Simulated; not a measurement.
# The valence band of LiPF6 as photoemission sees it, part 2 of 2

Wanted: projected DOS of LiPF6, weighted into photoemission and X-ray emission spectra, at several levels of theory.

DFT, PBEsol, plane-wave PAW, default files, scalar-relativistic (the session's first sound run).

So far. Step 2 (Self-consistent run, DOS and bands): At this lattice the functional leaves a pressure of 3.1 GPa, which widens the bands against the functional's own equilibrium. Step 3 (With r²SCAN): At this level the gap is 9.33 eV on the path.

## (4) With LDA

This step: DFT, LDA, plane-wave PAW, default files, scalar-relativistic.

The run is repeated with LDA on the same cell, to see how much the levels hang on the functional.

File input.yaml:

```yaml
crystal:
  lattice:
    - [2.4012630203, 1.3863698512, 4.1537747338]
    - [-2.4012630203, 1.3863698512, 4.1537747338]
    - [0.0, -2.7727397023, 4.1537747338]
  atoms:
    - { symbol: P, position: [0.0, 0.0, 0.0] }
    - { symbol: F, position: [0.32608429, 0.1169386, 0.7813682] }
    - { symbol: F, position: [0.7813682, 0.32608429, 0.1169386] }
    - { symbol: F, position: [0.1169386, 0.7813682, 0.32608429] }
    - { symbol: F, position: [0.2186318, 0.67391571, 0.8830614] }
    - { symbol: F, position: [0.8830614, 0.2186318, 0.67391571] }
    - { symbol: F, position: [0.67391571, 0.8830614, 0.2186318] }
    - { symbol: Li, position: [0.5, 0.5, 0.5] }
kpoints:
  mp_grid: { grid: [6, 6, 6] }
  band_path:
    path:
      - [[0.0, 0.0, 0.0], [-0.5, -0.5, -0.5], [-0.240931, -0.759069, -0.5]]
      - [[0.240931, -0.5, -0.240931], [0.0, -0.5, 0.0], [0.0, 0.0, 0.0], [0.370466, -0.370466, 0.0]]
      - [[0.0, -0.629534, -0.370466], [0.0, -0.5, -0.5], [0.0, 0.0, 0.0]]
    npoints: 12
scf:
  occupations: { method: fermi_dirac, width: 0.02 }
  n_extra_bands: 20
hamiltonian:
  xc: lda
  pseudopotentials: { kind: paw }
output:
  forces: true
  stress: true
  dos:
    projected: true
    de: 0.05
    e_range: [-28, 12]
    nscf_kmesh: { grid: [10, 10, 10] }
  fatbands: true
```

The run is started by

```bash
dft run input.yaml --threads 2 --pin off --max-ram 4096MiB --backend cpu --events-out ev --progress --plain --runs-dir out
```

Elapsed: 25 s, on 2 threads of Arm Neoverse V1, shared host; peak memory 0.51 GiB.

This step gave:

```
free energy                                    : -5695.8993 eV
Fermi energy                                   : 4.287 eV
pressure                                       : -2.403 GPa
gap on the k-mesh                              : 8.099 eV
share of occupied states in no projected shell : 0.0089 of the occupied states in the window
gap on the path                                : 8.099 eV
least direct gap on the path                   : 8.103 eV
valence top on path                            : 4.00e-4 eV
```

Electronic bands along the path, in eV, zero at the valence-band maximum; v1 is the highest filled band, c1 the lowest empty one:

```tsv
point	v4	v3	v2	v1
Γ	-0.65	-0.34	0.00	0.00
halfway	-0.68	-0.34	-0.04	-0.04
T	-0.69	-0.35	-0.10	-0.10
halfway	-0.80	-0.23	-0.12	-0.10
H2	-0.99	-0.15	-0.10	-0.07
jump to H0	-0.99	-0.15	-0.10	-0.07
halfway	-0.79	-0.12	-0.09	-0.06
L	-0.69	-0.16	-0.10	-0.03
halfway	-0.69	-0.22	-0.04	-0.01
Γ	-0.65	-0.34	0.00	0.00
halfway	-0.76	-0.18	-0.04	-0.01
S0	-0.75	-0.14	-0.11	-0.05
jump to S2	-0.75	-0.14	-0.11	-0.05
halfway	-0.73	-0.18	-0.15	-0.02
F	-0.73	-0.20	-0.17	-0.01
halfway	-0.75	-0.22	-0.06	-0.01
Γ	-0.65	-0.34	0.00	0.00
```

Of the projections kept (P s, P p, F s, F p, not projected), the largest for each band there; the rest of the weight can lie on other orbitals:

```tsv
point	v4	v3	v2	v1
Γ	F p 0.99	F p 0.99	F p 1.00	F p 1.00
T	F p 1.00	F p 0.99	F p 1.00	F p 1.00
H2	F p 0.99	F p 1.00	F p 1.00	F p 1.00
H0	F p 0.99	F p 1.00	F p 1.00	F p 1.00
L	F p 0.99	F p 1.00	F p 1.00	F p 1.00
Γ	F p 0.99	F p 0.99	F p 1.00	F p 1.00
```

The two runs compared:

```tsv
quantity	this run	base run	difference
gap on the path (eV)	8.0986	8.2629	-0.164
least direct gap on the path (eV)	8.1027	8.2666	-0.164
gap on the k-mesh (eV)	8.0990	8.2634	-0.164
```

The two runs differ clearly in the gap on the k-mesh: 8.10 eV against 8.26 eV.

At this level the gap is 8.10 eV on the path.

## (5) Other settings

This step: DFT, PBEsol, plane-wave PAW, default files, scalar-relativistic; changed: scf.lower_state_search = "light", scf.eigensolver.kind = "davidson", basis.precision = "f64".

Some settings are changed to see whether the read-outs move.

input.yaml: that of step 4 with these lines changed.

```diff
@@ -16,8 +16,2 @@
   mp_grid: { grid: [6, 6, 6] }
-  band_path:
-    path:
-      - [[0.0, 0.0, 0.0], [-0.5, -0.5, -0.5], [-0.240931, -0.759069, -0.5]]
-      - [[0.240931, -0.5, -0.240931], [0.0, -0.5, 0.0], [0.0, 0.0, 0.0], [0.370466, -0.370466, 0.0]]
-      - [[0.0, -0.629534, -0.370466], [0.0, -0.5, -0.5], [0.0, 0.0, 0.0]]
-    npoints: 12
 scf:
@@ -25,4 +19,6 @@
   n_extra_bands: 20
+  lower_state_search: light
+  eigensolver: { kind: davidson }
 hamiltonian:
-  xc: lda
+  xc: pbesol
   pseudopotentials: { kind: paw }
@@ -36,2 +32,3 @@
     nscf_kmesh: { grid: [10, 10, 10] }
-  fatbands: true
+basis:
+  precision: f64
```

Run time: 19 s. Hardware: 2 threads; peak memory 0.52 GiB.

Numbers from this step:

* free energy: -5751.1917 eV
* Fermi energy: 4.679 eV
* pressure: 3.089 GPa
* gap on the k-mesh: 8.263 eV
* share of occupied states in no projected shell: 0.0087 of the occupied states in the window

Simulated valence spectra by photon energy, shown to 13 eV, since a deeper line would dwarf them at some energies; the 100 % can be that line's tail at the edge; this run's widths, added to any smearing of the DOS itself: Gaussian 0.2 eV, Lorentzian 0.05 eV plus 0.08 an eV of depth. The intensity by binding energy, zero at the valence-band maximum; values in % of the maximum within 13 eV:

```tsv
binding energy (eV)	60 eV	100 eV	1486.7 eV	5950 eV
-1	0.822	0.837	1.30	1.81
0	72.3	72.3	72.4	49.2
1	64.7	64.8	65.8	46.5
2	9.51	9.55	10.9	9.95
3	37.5	37.6	40.5	32.9
4	7.39	7.47	9.66	10.7
5	11.8	12.3	25.8	41.8
6	7.46	7.80	16.9	28.0
7	1.64	1.76	5.80	12.7
8	4.72	5.23	25.1	64.4
9	1.91	2.13	10.3	26.3
10	0.532	0.613	3.41	8.43
11	0.307	0.376	2.63	6.46
12	0.231	0.305	2.66	6.58
```

Maxima picked by a test of local sharpness, so broad peaks and shoulders can be missing; peaks within 0.45 eV of a curve's cut are left out. Valence peaks, by row:

```tsv
photon energy (eV)	binding energy (eV)	height (% of the maximum within 13 eV)	main shell	its share (%)
60	8.315	6.597	F 2p	86.83
60	5.415	28.24	F 2p	94.37
60	3.365	38.44	F 2p	99.66
60	2.815	40.38	F 2p	99.67
60	0.8649	67.13	F 2p	99.91
60	0.1149	100	F 2p	99.97
100	21.11	10.45	F 2s	92.99
100	8.315	7.318	F 2p	78.25
100	5.415	29.51	F 2p	90.31
100	3.365	38.53	F 2p	99.4
100	2.815	40.49	F 2p	99.38
100	0.8649	67.15	F 2p	99.85
100	0.1149	100	F 2p	99.94
1487	21.06	168	F 2s	98.16
1487	8.265	35.57	F 2s	57.52
1487	5.415	62.11	F 2s	48.14
1487	3.365	41.24	F 2p	91.99
1487	2.815	43.71	F 2p	91.18
1487	0.8649	67.9	F 2p	97.81
1487	0.1149	100	F 2p	98.99
5950	21.06	422.8	F 2s	98.82
5950	8.315	91.84	F 2s	56.31
5950	5.415	100	F 2s	75.76
5950	3.365	33.15	F 2p	75.3
5950	2.815	35.88	F 2p	73.08
5950	0.8649	47.39	F 2p	92.21
5950	0.1149	67.72	F 2p	96.17
```

Spectra as before, but with a recipe of its own (widths, and in some runs the light), which changes peak heights and what is resolved: Gaussian 0.2 eV, Lorentzian 0.05 eV plus 0.08 times the binding energy, unpolarised light, analyser at 54.7°, Fermi edge at 77 K; some photon energies differ too.

The two runs compared:

```tsv
quantity	this run	base run	difference
gap on the k-mesh (eV)	8.2634	8.2634	-4.7e-5
```

The gap on the k-mesh moves by 0.00 eV at most against the base run, and the converged energy is the same to the last digits.

## (6) Other settings

This step: DFT, PBEsol, plane-wave PAW, default files, scalar-relativistic; changed: scf.occupations.method = "methfessel_paxton", scf.occupations.width = 0.001.

input.yaml: that of step 5 with these lines changed.

```diff
@@ -17,6 +17,4 @@
 scf:
-  occupations: { method: fermi_dirac, width: 0.02 }
+  occupations: { method: methfessel_paxton, width: 0.001 }
   n_extra_bands: 20
-  lower_state_search: light
-  eigensolver: { kind: davidson }
 hamiltonian:
@@ -32,3 +30 @@
     nscf_kmesh: { grid: [10, 10, 10] }
-basis:
-  precision: f64
```

Elapsed: 19 s, on 2 threads; peak memory 0.53 GiB; 37 s of CPU time.

This step gave:

```yaml
fermi_energy: 4.638 eV
```

The two runs compared:

```tsv
quantity	this run	base run	difference
gap on the k-mesh (eV)	8.2634	8.2634	-3.3e-6
```

The gap on the k-mesh moves by 0.00 eV at most against the base run, and the converged energy is the same to the last digits.

## (7) Outcome

| Item | Value |
| --- | --- |
| least gap on the mesh and the path | 8.26 eV |
| strongest listed peak within 13 eV of the zero, at 1486.7 eV | 5.4 eV binding, mostly F 2s |
| PBEsol (25 s on 2 threads) | gap 8.26 eV, highest Al Kα peak within 13 eV at 5.4 eV (F 2s) |
| r²SCAN (44 s on 2 threads) | gap 9.33 eV, highest Al Kα peak within 13 eV at 8.3 eV (F 2s) |
| LDA (25 s on 2 threads) | gap 8.10 eV, highest Al Kα peak within 13 eV at 5.4 eV (F 2s) |
| other settings (19 s on 2 threads) | gap 8.26 eV, highest Al Kα peak within 13 eV at 0.1 eV (F 2p) |
| other settings #2 (19 s on 2 threads) | gap 8.26 eV, highest Al Kα peak within 13 eV at 0.1 eV (F 2p) |

In words: LiPF6 is an insulator or semiconductor at the base level (gap 8.26 eV), and its valence spectrum changes with photon energy as the shells' cross sections do. At 1486.7 eV the valence spectrum has its highest listed peaks within 13 eV at 0.1 eV (F 2p), 1.0 eV (F 2p), 2.9 eV (F 2p), 5.4 eV (F 2s) and 8.3 eV (F 2s), and the deeper F 2s line at 21.3 eV is higher still. The shell named is the one with most of the intensity, cross sections included, not always the one with most states there. In the main run, from 1486.7 eV towards hard X-rays the F 2s share grows by 12 points, as its cross section falls more slowly with photon energy than those of the shells it gains on. With r²SCAN, the gap on the path moves from 8.26 to 9.33 eV. With LDA, the gap on the path moves from 8.26 to 8.10 eV. At 60 eV the area is led by F 2p (89 %), at 8047.8 eV by F 2s (91 %), since cross sections fall faster with photon energy for shells of higher angular momentum. These are Kohn–Sham levels; self-energy shifts and satellites are missing. Each run has its own recipe for the spectra (widths, photon energies, in some runs the light), so peak heights and places can differ between runs for that reason too. The structure comes from a computed Materials Project entry, not from a measurement. Semilocal Kohn–Sham gaps are too small as a rule.

[Logs are printed without paths, hosts, clocks, repeated set-up lines and the standing remarks that a program may print on its own settings, such as how far it seeks lower states.]

[Hosts, paths, dates, database ids (printed as entryN), source tags and the programs' standing remarks are cut or masked in the printed files.]

[Maps of the electrostatic potential energy from the program leave out the sawtooth potential of an applied field or a dipole correction, so their vacuum need not be flat; work functions include it.]

[Peak lists hold at most the 14 tallest peaks of each spectrum; further lines can be left out.]
